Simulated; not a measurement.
# P_Si in SiC (P6_3mc), charge −1

How does the lattice of SiC (P6_3mc) respond to P_Si at charge −1, and which states lie at the filling edge? The model is a cell of 108 host atoms with 1 Si taken out and 1 P put in.

Program: an electronic-structure code. Level of theory: plane-wave PAW DFT, r2SCAN; relaxation and single points of a defect supercell at fixed charge in a uniform background. Results are calculated unless marked as measured.

### 1. The starting structure

The cell holds 108 atoms: 53 Si, 54 C and 1 P. Its edges and angles: a = 9.236 Å, b = 9.236 Å, c = 15.108 Å, α = 90.0°, β = 90.0°, γ = 120.0°. It derives from SiC (space group P6_3mc). Nearest the centre at fractional (0.667, 0.667, 0.500): P101 at 0.00 Å, C71 at 1.89 Å, C107 at 1.89 Å, C59 at 1.89 Å, C104 at 1.89 Å, Si77 at 3.08 Å, Si53 at 3.08 Å, Si5 at 3.08 Å. The cell carries charge −1.

Known beforehand: the electronic dielectric constant, (7.09, 7.09, 7.35), and the static one, (10.43, 10.43, 10.95), computed on the host (DFPT, PBEsol, on the r2SCAN cell), and a cell off the functional's own equilibrium shifts the ionic part.

The cell's shortest repeat is 9.2 Å.

The run is spin-polarised, with the moment locked to 2 μB.

### 2. Relaxation, r2SCAN

Each atom starts 0.05 Å or so off its site in a random direction: a symmetric start keeps its symmetry, and would miss off-centre moves and Jahn–Teller distortions. Forces are taken at one point at (¼, ¼, ¼). The cell holds 1 electron more than the neutral one, with a uniform background that keeps it neutral on the whole. The moment is locked at 2 μB to get this spin state; other moments, where tried, are runs of their own.

qm1_M2.relax/input.yaml

```yaml
crystal:
  lattice:
    - [3.07866498, 0.0, 0.0]
    - [-1.53933249, 2.66620208, 0.0]
    - [0.0, 0.0, 15.1078644]
  atoms:
    - { symbol: Si, position: [0.33333333, 0.66666667, 0.8329854] }
    - { symbol: Si, position: [0.66666667, 0.33333333, 0.3329854] }
    - { symbol: Si, position: [0.66666667, 0.33333333, 0.66650102] }
    - { symbol: Si, position: [0.33333333, 0.66666667, 0.16650102] }
    - { symbol: Si, position: [0.0, 0.0, 0.49972248] }
    - { symbol: Si, position: [0.0, 0.0, 0.99972248] }
    - { symbol: C, position: [0.0, 0.0, 0.87436694] }
    - { symbol: C, position: [0.0, 0.0, 0.37436694] }
    - { symbol: C, position: [0.33333333, 0.66666667, 0.70799668] }
    - { symbol: C, position: [0.66666667, 0.33333333, 0.20799668] }
    - { symbol: C, position: [0.66666667, 0.33333333, 0.54152848] }
    - { symbol: C, position: [0.33333333, 0.66666667, 0.04152848] }
  supercell: [3, 3, 1]
  defects: [{ substitution: { at: 100, symbol: P } }]
total_charge: -1
basis:
  ecutwfc: 500
  xc_grid: 2
hamiltonian:
  xc: r2scan
  pseudopotentials: { kind: paw, paw: { folder: soft_1 } }
kpoints:
  mp_grid: { grid: [1, 1, 1], shift: [0.25, 0.25, 0.25] }
magnetization:
  spin_polarized: true
  initial_magnetization: 2
  spin_locking: { lock_magnetization: hard }
scf:
  occupations: { method: fixed }
  max_iter: 60
output:
  forces: true
  charged_corrections:
    epsilon: [7.09, 7.09, 7.35]
    static_epsilon: [10.43, 10.43, 10.95]
relax:
  f_tol: 0.02
  max_steps: 80
  random_displacement: { amplitude: 0.05, seed: 7290 }
checkpoint:
  write: "../qm1_M2.relax.run"
  compress: false
  write_wavefunctions: true
  write_every: 100000
```

Command:

```console
dft run input.yaml --threads 4 --pin off --max-ram 15073MiB --backend cpu --events-out ev --progress --plain --runs-dir out
```

Numbers of over 12 decimals in the logs are rounded to 6 here.

Output:

```text
[... repeated set-up lines and file paths are left out, and long positions are rounded to six places ...]
Warning: This run holds its total moment fixed (magnetization.spin_locking.lock_magnetization: hard) and mixes its density by anderson or broyden (scf.mixing.algorithm, typed or taken by auto). [...]
Engine: dft, aarch64-unknown-linux-gnu
Pseudopotentials: kind: paw
Pseudopotential: Si, paw, valence charge 4, recommended cutoff 500 eV (meta_gga), soft_1/Si.paw
Pseudopotential: C, paw, valence charge 4, recommended cutoff 500 eV (meta_gga), soft_1/C.paw
Pseudopotential: P, paw, valence charge 5, recommended cutoff 500 eV (meta_gga), soft_1/P.paw
Functional definition: r2SCAN
  parameter k0 = 0.174
  parameter k1 = 0.065
  parameter a1 = 4.9479
  exchange = r2scan_x(k0 = k0, k1 = k1, a1 = a1)
  correlation = r2scan_c
Crystal: 108 atoms, lattice volume = 1116.095 Å³
Basis set: ecut = 500 eV, 28399 PW (Γ), exchange–correlation on 144×144×240 points (8 copies of the dense FFT grid, shifted against one another)
Bands: 326, of which v1, the nominal top of the filled ones, is band 217 counted from 1 (216 counted from 0)
Symmetry: 1 space group operations
k-points: 1
Non-local potential: Si, projectors of the file, l = 0: 2, l = 1: 2, l = 2: 1
Non-local potential: C, projectors of the file, l = 0: 2, l = 1: 2, l = 2: 1
Non-local potential: P, projectors of the file, l = 0: 2, l = 1: 2, l = 2: 1
PAW form: soft (Blöchl's): semilocal exchange-correlation on the pseudo side does not see the compensation charge
PAW frozen core: Si, regenerated for the run's functional (the file was generated under x = pbe(κ = 0.804, μ = 0.219515), c = pbe(β = 0.066725))
PAW frozen core: C, regenerated for the run's functional (the file was generated under x = pbe(κ = 0.804, μ = 0.219515), c = pbe(β = 0.066725))
PAW frozen core: P, regenerated for the run's functional (the file was generated under x = pbe(κ = 0.804, μ = 0.219515), c = pbe(β = 0.066725))
PAW one-centre angular grid: Si, 302 points (default); XC on 160 Gauss nodes
PAW one-centre angular grid: C, 302 points (default); XC on 219 of its mesh's 2255 points in the sphere
PAW one-centre angular grid: P, 302 points (default); XC on 160 Gauss nodes
Initial density: superposition of atomic densities (chi_scale 0.1, normalization cell)
Starting moments: Σ|m| = 2 μB on 108 of 108 sites
Initial wavefunctions: pseudopotential atomic-orbital guess
Functional: x = r2scan, c = r2scan; τ floored in thin density (d = 2e-4 eV/Å³)
SCF iter   1: F=—  HF=-48309.209892 eV  |F-HF|=—  |Δ(HF+E_count)|=         —  Δρ=7.17e-2 (↑7.06e-2 ↓7.17e-2)  dr2=2.82e2  dr2_τ=7.38e0  dr2_m=8.93e-3  M=2.000 μB ∫|m|=2.000 μB  β_m=1.20  ethr=3.10e-3  ⟨swp⟩=5.0  Hψ=2228  notcnv=0  defer=210
preconditioner: auto → Resta (q_TF=auto, 2.331 Å⁻¹)  ε∞=3.8  [insulator: Δε(μ)=0.217 eV  Ē_g=13.749 eV  n_scr=244 (ndim 8)  ℏωp=23.2 eV  f_vac=0.000  ε∞_Penn≈3.8]
spin=Collinear: Resta preconditioning applied to the charge; magnetization (m = ρ↑ − ρ↓) channel mixes plain (no charge-response kernel on spin).
SCF iter   2: F=—  HF=-48254.022398 eV  |F-HF|=—  |Δ(HF+E_count)|=    5.52e1  Δρ=4.14e-2 (↑4.13e-2 ↓4.14e-2)  dr2=9.13e1  dr2_τ=3.79e-1  dr2_m=2.68e-3  M=2.000 μB ∫|m|=2.078 μB  β_m=1.20  ethr=3.10e-3  ⟨swp⟩=3.0  Hψ=1114  notcnv=0  defer=213  κ⁻¹=1.0e0(r=1)
SCF iter   3: F=—  HF=-48236.989187 eV  |F-HF|=—  |Δ(HF+E_count)|=    1.70e1  Δρ=1.58e-2 (↑1.58e-2 ↓1.57e-2)  dr2=7.81e0  dr2_τ=3.46e-2  dr2_m=2.03e-3  M=2.000 μB ∫|m|=2.134 μB  β_m=1.20  ethr=3.10e-3  ⟨swp⟩=3.0  Hψ=1112  notcnv=0  defer=212  κ⁻¹=6.3e-2(r=2)
SCF iter   4: F=—  HF=-48237.698719 eV  |F-HF|=—  |Δ(HF+E_count)|=   7.10e-1  Δρ=1.04e-2 (↑1.04e-2 ↓1.04e-2)  dr2=2.74e0  dr2_τ=1.46e-2  dr2_m=2.66e-4  M=2.000 μB ∫|m|=2.119 μB  β_m=1.20  ethr=1.80e-3  ⟨swp⟩=3.0  Hψ=924  notcnv=0  defer=214  κ⁻¹=4.3e-3(r=3)
SCF iter   5: F=—  HF=-48238.139655 eV  |F-HF|=—  |Δ(HF+E_count)|=   4.41e-1  Δρ=1.91e-3 (↑1.91e-3 ↓1.90e-3)  dr2=1.57e-1  dr2_τ=9.61e-4  dr2_m=6.08e-4  M=2.000 μB ∫|m|=2.107 μB  β_m=1.20  ethr=6.31e-4  ⟨swp⟩=3.5  Hψ=882  notcnv=0  defer=214  κ⁻¹=4.4e-4(r=4)
SCF iter   6: F=—  HF=-48238.162737 eV  |F-HF|=—  |Δ(HF+E_count)|=   2.31e-2  Δρ=7.31e-4 (↑7.31e-4 ↓7.13e-4)  dr2=2.42e-2  dr2_τ=1.36e-4  dr2_m=2.92e-4  M=2.000 μB ∫|m|=2.101 μB  β_m=1.20  ethr=3.63e-5  ⟨swp⟩=3.0  Hψ=777  notcnv=0  defer=214  κ⁻¹=1.2e-4(r=5)
SCF iter   7: F=—  HF=-48238.166392 eV  |F-HF|=—  |Δ(HF+E_count)|=   3.66e-3  Δρ=5.53e-4 (↑5.47e-4 ↓5.53e-4)  dr2=7.51e-3  dr2_τ=8.58e-5  dr2_m=7.62e-5  M=2.000 μB ∫|m|=2.100 μB  β_m=1.20  ethr=5.57e-6  ⟨swp⟩=3.5  Hψ=831  notcnv=0  defer=214  κ⁻¹=3.1e-5(r=6)
SCF iter   8: F=—  HF=-48238.167512 eV  |F-HF|=—  |Δ(HF+E_count)|=   1.12e-3  Δρ=2.81e-4 (↑2.78e-4 ↓2.81e-4)  dr2=2.28e-3  dr2_τ=1.29e-5  dr2_m=2.78e-5  M=2.000 μB ∫|m|=2.099 μB  β_m=1.20  ethr=1.73e-6  ⟨swp⟩=3.0  Hψ=1092  notcnv=0  defer=214  κ⁻¹=6.2e-6(r=7)
SCF iter   9: F=—  HF=-48238.168385 eV  |F-HF|=—  |Δ(HF+E_count)|=   8.72e-4  Δρ=9.83e-5 (↑9.83e-5 ↓8.65e-5)  dr2=7.67e-4  dr2_τ=3.94e-6  dr2_m=5.04e-6  M=2.000 μB ∫|m|=2.099 μB  β_m=1.20  ethr=5.25e-7  ⟨swp⟩=2.0  Hψ=879  notcnv=0  defer=214  κ⁻¹=1.6e-6(r=8)
SCF iter  10: F=—  HF=-48238.168425 eV  |F-HF|=—  |Δ(HF+E_count)|=   3.99e-5  Δρ=3.17e-5 (↑3.17e-5 ↓2.82e-5)  dr2=1.22e-4  dr2_τ=2.12e-7  dr2_m=1.33e-6  M=2.000 μB ∫|m|=2.099 μB  β_m=1.20  ethr=1.77e-7  ⟨swp⟩=2.0  Hψ=811  notcnv=0  defer=214  κ⁻¹=4.1e-7(r=8)
SCF iter  11: F=—  HF=-48238.168418 eV  |F-HF|=—  |Δ(HF+E_count)|=   6.34e-6  Δρ=1.47e-5 (↑1.46e-5 ↓1.47e-5)  dr2=1.18e-5  dr2_τ=5.18e-8  dr2_m=1.46e-7  M=2.000 μB ∫|m|=2.099 μB  β_m=1.20  ethr=2.82e-8  ⟨swp⟩=2.0  Hψ=769  notcnv=0  defer=214  κ⁻¹=1.7e-6(r=8)
SCF iter  12: F=-48238.168414 eV  HF=-48238.168416 eV  |F-HF|=2.02e-6  |Δ(HF+E_count)|=   2.42e-6  Δρ=8.32e-6 (↑8.32e-6 ↓8.16e-6)  dr2=3.42e-6  dr2_τ=1.46e-8  dr2_m=3.85e-8  M=2.000 μB ∫|m|=2.099 μB  ethr=2.30e-9  ⟨swp⟩=4.5  Hψ=1532  notcnv=0
SCF 1 converged in 12 iterations: F = -48238.168414 eV  dr2 = 3.42e-6
  greatest PAW one-centre occupation: 0.746 electrons in one spin orbital (limit 2), on the P atom at site 100 (counted from 0), in its partial waves of l = 0
relax step   1: F+E_penalty+E_count = -48238.16841395 eV  Δ(F+E_penalty+E_count) = +0.000e0 eV  max|allowed force component| = 2.096e0 eV/Å  Δτ_max = 0.0000 Å  (12 SCF iters, dr2 threshold 1.00e-5 eV, accepted)
[... the SCF cycles and remarks between the steps are left out from here to the last step ...]
[...]
SCF iter   5: F=—  HF=-48241.850269 eV  |F-HF|=—  |Δ(HF+E_count)|=   4.80e-4  Δρ=1.84e-5 (↑1.82e-5 ↓1.84e-5)  dr2=1.09e-5  dr2_τ=4.63e-8  dr2_m=1.26e-8  M=2.000 μB ∫|m|=2.085 μB  β_m=1.20  ethr=1.80e-8  ⟨swp⟩=2.5  Hψ=771  notcnv=0  defer=212  κ⁻¹=1.9e-3(r=4)
SCF iter   6: F=—  HF=-48241.850272 eV  |F-HF|=—  |Δ(HF+E_count)|=   2.76e-6  Δρ=8.95e-6 (↑8.95e-6 ↓8.94e-6)  dr2=3.22e-6  dr2_τ=1.12e-8  dr2_m=7.16e-9  M=2.000 μB ∫|m|=2.085 μB  β_m=1.20  ethr=2.51e-9  ⟨swp⟩=2.5  Hψ=825  notcnv=0  defer=212  κ⁻¹=1.6e-4(r=5)
SCF iter   7: F=—  HF=-48241.850273 eV  |F-HF|=—  |Δ(HF+E_count)|=   6.03e-7  Δρ=5.02e-6 (↑5.02e-6 ↓4.91e-6)  dr2=1.05e-6  dr2_τ=5.03e-9  dr2_m=9.25e-9  M=2.000 μB ∫|m|=2.085 μB  β_m=1.20  ethr=7.42e-10  ⟨swp⟩=2.0  Hψ=575  notcnv=0  defer=212  κ⁻¹=1.3e-4(r=6)
SCF iter   8: F=—  HF=-48241.850273 eV  |F-HF|=—  |Δ(HF+E_count)|=   2.91e-7  Δρ=1.55e-6 (↑1.55e-6 ↓1.48e-6)  dr2=2.36e-7  dr2_τ=4.42e-10  dr2_m=1.37e-9  M=2.000 μB ∫|m|=2.085 μB  β_m=1.20  ethr=2.41e-10  ⟨swp⟩=2.0  Hψ=821  notcnv=0  defer=212  κ⁻¹=1.3e-5(r=7)
SCF iter   9: F=—  HF=-48241.850273 eV  |F-HF|=—  |Δ(HF+E_count)|=   2.08e-8  Δρ=8.74e-7 (↑8.74e-7 ↓8.18e-7)  dr2=9.59e-8  dr2_τ=1.46e-10  dr2_m=9.26e-10  M=2.000 μB ∫|m|=2.085 μB  β_m=1.20  ethr=2.30e-11  ⟨swp⟩=4.0  Hψ=1591  notcnv=0  κ⁻¹=5.3e-6(r=8)
SCF iter  10: F=-48241.850273 eV  HF=-48241.850273 eV  |F-HF|=1.74e-9  |Δ(HF+E_count)|=   5.55e-9  Δρ=3.78e-7 (↑3.78e-7 ↓3.66e-7)  dr2=6.42e-9  dr2_τ=2.28e-11  dr2_m=1.11e-10  M=2.000 μB ∫|m|=2.085 μB  ethr=2.21e-11  ⟨swp⟩=3.0  Hψ=1420  notcnv=0
SCF 5 converged in 10 iterations: F = -48241.850273 eV  dr2 = 6.42e-9
relax step   5: F+E_penalty+E_count = -48241.85027300 eV  Δ(F+E_penalty+E_count) = -4.153e-3 eV  max|allowed force component| = 1.253e-2 eV/Å  Δτ_max = 0.0060 Å  (10 SCF iters, accepted)
NSCF: frozen V_eff on 1 k-points
the band table was solved once a step of the walk had ended and its energy, with any forces and stress, was formed, with the checks that follow a solve (3479 applications of the Hamiltonian). They found nothing against the state; [...]
iter 1 solved again at ethr=1.44e-12 eV; its pass at ethr=3.10e-3 eV (dr2=6.27e-9 eV) is discarded
SCF iter   1: F=—  HF=-48241.850273 eV  |F-HF|=—  |Δ(HF+E_count)|=         —  Δρ=3.78e-7 (↑3.78e-7 ↓3.65e-7)  dr2=6.37e-9  dr2_τ=2.27e-11  dr2_m=1.10e-10  M=2.000 μB ∫|m|=2.085 μB  β_m=1.20  ethr=1.44e-12  ⟨swp⟩=2.0  Hψ=2244  notcnv=0
SCF iter   2: F=-48241.850273 eV  HF=-48241.850273 eV  |F-HF|=1.00e-9  |Δ(HF+E_count)|=  8.73e-11  Δρ=2.66e-7 (↑2.66e-7 ↓2.66e-7)  dr2=2.08e-9  dr2_τ=1.16e-11  dr2_m=9.76e-12  M=2.000 μB ∫|m|=2.085 μB  ethr=1.44e-12  ⟨swp⟩=2.0  Hψ=1083  notcnv=0
SCF 6 converged in 2 iterations: F = -48241.850273 eV  dr2 = 2.08e-9
NSCF: frozen V_eff on 1 k-points
the band table was solved once a step of the walk had ended and its energy, with any forces and stress, was formed, with the checks that follow a solve (2124 applications of the Hamiltonian). They found nothing against the state; [...]
SCF converged after 2 iterations
Stability not checked: this state was not tested for a lower state beside it, because the mixer in use, unlike msr1, does not test its closes by its own steps (another_mixer; see scf.mixing.algorithm and scf.lower_state_search)
Magnetization: 2.0000 μB (218.0000 up, 216.0000 down)
Absolute magnetization: 2.0902 μB (∫|ρ↑−ρ↓|, with the PAW one-centre terms)
Spin contamination: 0.0017 ħ² per cell (⟨S²⟩ above its minimum at these occupations)
Per-site moments (μB) at R_I (Å): [(0.00278655, 0.775970), (0.00228429, 0.775159), (0.00672331, 0.774938), [... 105 left out ...]
Free energy (F): -48241.850273 eV
Harris-Foulkes:  -48241.850273 eV  (|F-HF|=1.00e-9)
Internal energy: -48241.850273 eV  (E = F + TS)
E sigma→0 (E₀):  -48241.850273 eV
Fermi energy:    12.121258 (↑ 12.121258, ↓ 9.123505) eV
--- Per-component energies (eV) ---
  E_band       = 1372.833025
  E_kinetic    = 7251.543537
  E_local      = -5149.853011  (includes V_loc(G=0)·N_el)
  E_nonlocal   = 2388.997666
  E_hartree    = 1742.792613
  E_xc         = -5502.843098
  E_vxc        = -6391.373873  (∫ρ·V_xc dr)
  E_paw        = -33521.614933  (= ΣΔE_a)
  E_vpaw       = -510.304699  (= ΣTr[D̂ρ^β])
  E_aug_tail   = 0.000783  (compensation charges beyond the density's cutoff)
  E_vtau       = 298.237378  (kinetic-family band-sum trace: ∫τ·v_τ [+ j·A + Jᵃ·Aᵃ] dr)
  E_ewald      = -15445.394243
  E_core_change = -5.479586  (= ΣΔE_core)
  E_smearing   = -0.000000  (= −TS)
  E_closure    = 0.000000  (closes the sum)
  E_deformation_potential = -18.074093  (in the stress; not in F)
  Σ components = -48241.850273   (vs F -48241.850273, Δ=0.00e0)
--- Forces (eV/Å), atoms counted from 1 ---
  atom   1  Si    -0.00179497    -0.00178339    -0.00401961
  atom   2  Si    -0.00135520    -0.00089983    -0.00075798
  [... 2 atoms left out ...]
  atom   5  Si    -0.00112575     0.00045943    -0.00185238
  [... 47 atoms left out ...]
  atom  53  Si    -0.00168750     0.00197641    -0.00236185
  [... 5 atoms left out ...]
  atom  59  C     -0.00343163    -0.00141368     0.00193698
  [... 5 atoms left out ...]
  atom  65  Si     0.01054326     0.00214878    -0.00314648
  [... 5 atoms left out ...]
  atom  71  C     -0.01252863     0.00577007     0.00123950
  [... 5 atoms left out ...]
  atom  77  Si     0.00468962    -0.00691157    -0.00088525
  [... 11 atoms left out ...]
  atom  89  Si     0.00130275    -0.00041132    -0.00019359
  [... 11 atoms left out ...]
  atom 101  P      0.00996716    -0.00285749    -0.00952127
  [... 2 atoms left out ...]
  atom 104  C     -0.00293237     0.00150707     0.00596991
  [... 2 atoms left out ...]
  atom 107  C     -0.00268888     0.00379967     0.00089811
  [... 1 atom left out ...]
  max |Σ_I F_I| component: 6.16e-2 eV/Å
--- Charged-cell corrections in eV (Makov–Payne, q = -1.000 e, ε = [10.430, 10.430, 10.950]) ---
  F (periodic)     = -48241.850273  (uncorrected; the corrections below are reported, never added to it)
  E_corr1          = +0.166523  (monopole, q²α_M/2ε̄L, of the cell on which ε is isotropic)
  F Makov-Payne    = -48241.683750  (F + E_corr1; no measured alignment; for a localised charge, not one spread in a band: unchecked)
  no potential alignment in this run, which stands beside a crystal: run the host's input off dft write-host-input, and read the two finished runs by dft place-levels (neither reads a slab, a wire or a sheet, whose cell leaves a vacuum)
--- Band table (eV) ---
  k-point 0 ↑: bands = ["-7.0182", "-6.3164", "-6.1097", "-5.9596", [... 318 left out ...] "18.0860", "18.1110", "18.1537", "18.1838"]
  k-point 0 ↓: bands = ["-6.9601", "-6.2868", "-6.0765", "-5.9280", [... 318 left out ...] "18.1227", "18.1499", "18.1939", "18.2288"]
--- Relaxed structure (5 steps of the walk, 4 accepted, 0 SCFs on fresh bases) ---
  F+E_penalty+E_count = -48241.85027300 eV   max|allowed force component| = 1.253e-2 eV/Å
  atoms:
    - { symbol: Si, position: [0.112280, 0.220653, 0.832575] }
    - { symbol: Si, position: [0.220588, 0.112216, 0.332347] }
    [... 2 atoms left out ...]
    - { symbol: Si, position: [-0.001291, 0.002177, 0.499017] }
    [... 47 atoms left out ...]
    - { symbol: Si, position: [0.330371, 0.333871, 0.499023] }
    [... 5 atoms left out ...]
    - { symbol: C, position: [0.558142, 0.451092, 0.540235] }
    [... 5 atoms left out ...]
    - { symbol: Si, position: [0.330346, 0.665143, 0.499068] }
    [... 5 atoms left out ...]
    - { symbol: C, position: [0.557789, 0.774391, 0.540166] }
    [... 5 atoms left out ...]
    - { symbol: Si, position: [0.667320, 0.002110, 0.499052] }
    [... 11 atoms left out ...]
    - { symbol: Si, position: [0.667469, 0.333912, 0.499156] }
    [... 11 atoms left out ...]
    - { symbol: P, position: [0.665429, 0.667233, 0.499799] }
    [... 2 atoms left out ...]
    - { symbol: C, position: [0.664383, 0.668394, 0.378325] }
    [... 2 atoms left out ...]
    - { symbol: C, position: [0.881341, 0.774259, 0.540213] }
    [... 1 atom left out ...]
```

The job ended after 6 min (4 threads of Arm Neoverse V2, shared host; peak memory 5.3 GiB; 24 min of CPU time).

The steps of the relaxation:

```tsv
step	energy less that of the first step (eV)	largest force component (eV/Å)
1	0.0000	2.0958
2	-2.6696	1.3222
3	-3.6777	0.0890
4	-3.6749	0.2036
5	-3.6819	0.0125
```

Relaxation step 4 was tried and not accepted.

The atoms that moved most (Å, from the sites as typed, ahead of the random displacement, the mean shift of all atoms taken out):

```tsv
atom	dx	dy	dz	length
C104	-0.028	0.016	0.063	0.070
C107	-0.052	-0.026	-0.017	0.061
C59	-0.005	0.055	-0.017	0.058
C71	0.038	-0.025	-0.018	0.049
Si62	-0.034	0.019	0.004	0.039
C56	-0.030	0.015	0.002	0.033
C8	-0.028	0.018	0.002	0.033
C68	-0.029	0.013	0.001	0.032
```

The largest force component ends at 0.0125 eV/Å, within the tolerance of 0.02 eV/Å. The energy fell by 3.68 eV, counted from the randomly displaced start.

Neighbours of P101 at the end:

```tsv
atom	distance (Å)
C71	1.823
C107	1.832
C59	1.834
C104	1.835
Si63	3.076
Si77	3.084
Si65	3.085
Si5	3.086
Si53	3.087
Si29	3.088
Si89	3.088
Si50	3.090
Si98	3.091
Si51	3.093
Si99	3.095
Si62	3.098
```

[end of part 1 of 2]

[Logs are printed without paths, hosts, clocks, repeated set-up lines and the standing remarks that a program may print on its own settings, such as how far it seeks lower states.]

[Hosts, paths, dates, database ids (printed as entryN), source tags and the programs' standing remarks are cut or masked in the printed files.]

[A defect's name tells the site on which it was built; relaxed atoms can leave that site.]

[For some hosts the program warned that the k-mesh of the response run may be too coarse for force constants and the static dielectric constant; such warnings are not shown here.]
